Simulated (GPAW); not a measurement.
# The Zr L₃ excitation threshold of ZrO2 (P4_2/nmc) under uniform strain

For each volume the threshold was computed as E(hole) − E(ground) plus the lowest empty eigenvalue of the hole cell (GPAW, PBE, 12-atom cell, total energies on 4×4×4 k points, the eigenvalue on 5×5×5, hole spin-paired). The values are raw (the 2p hole is the L₂/L₃ mean, without spin–orbit splitting); only their change is used. The threshold is the spectrum's zero, where absorption may be weak, not the visible edge.

| volume | ln(V/V₀) | threshold (eV) |
| --- | --- | --- |
| V × 0.94 | -0.06188 | 2243.111 |
| V × 0.97 | -0.03046 | ? |
| V × 1 | +0.00000 | 2243.339 |
| V × 1.03 | +0.02956 | 2243.440 |
| V × 1.06 | +0.05827 | 2243.530 |

Fit a straight line in ln(V/V₀), give its slope, and predict the threshold at V × 0.97.

The means of the given rows are x̄ = +0.00649 and Ē = 2243.355 eV. Σ(x − x̄)(E − Ē) = 0.02781 and Σ(x − x̄)² = 0.00793, so the slope is +3.51 eV, and the line passes the given rows within 0.007 eV. At x = -0.03046 it gives 2243.355 + (+3.51) × (-0.03695) = 2243.225 eV. The run gives 2243.230 eV, a miss of -0.005 eV over a total move of +0.419 eV. The slope is the clamped-ion volume deformation potential of the lowest empty level of the hole cell on this mesh (the hole may pull it below the band edge) against the Zr 2p level, with the hole's relaxation included: the threshold rises by 0.035 eV for 1 % of expansion. The charged cell's image error also scales with the cell's size and isn't taken out.

Wall times in the study that this comes from, which may hold more runs than are used here (GPAW, PBE, ZrO2, cutoff 500 eV), all on 4 MPI ranks of Arm Neoverse V2, shared host:

| run | atoms | k-mesh | spectrum's k-mesh | empty bands | core hole | wall time |
| --- | --- | --- | --- | --- | --- | --- |
| SCF | 6 | 7×7×5 | – | – | – | 12 s |
| core-level spectrum | 12 | 4×4×4 | 5×5×5 | 103 | FCH | 2 min |
| core-level spectrum | 12 | 4×4×4 | 5×5×5 | 98 | FCH | 76 s |
| core-level spectrum | 12 | 4×4×4 | 5×5×5 | 100 | FCH | 1.9 min |
| core-level spectrum | 12 | 4×4×4 | 5×5×5 | 105 | FCH | 2 min |
| core-level spectrum | 12 | 4×4×4 | 5×5×5 | 107 | FCH | 2.1 min |

[Hosts, paths, dates, database ids (printed as entryN), source tags and the programs' standing remarks are cut or masked in the printed files.]

[Lists of maxima count a maximum above −3 eV only where it reaches 4 % of the highest in the window and stands out from its surroundings by 2 % of it (1.5 % where it reaches 55 %); shoulders and weaker maxima are passed over, and of the rest the first, up to two pre-edge ones and the few strongest are named.]
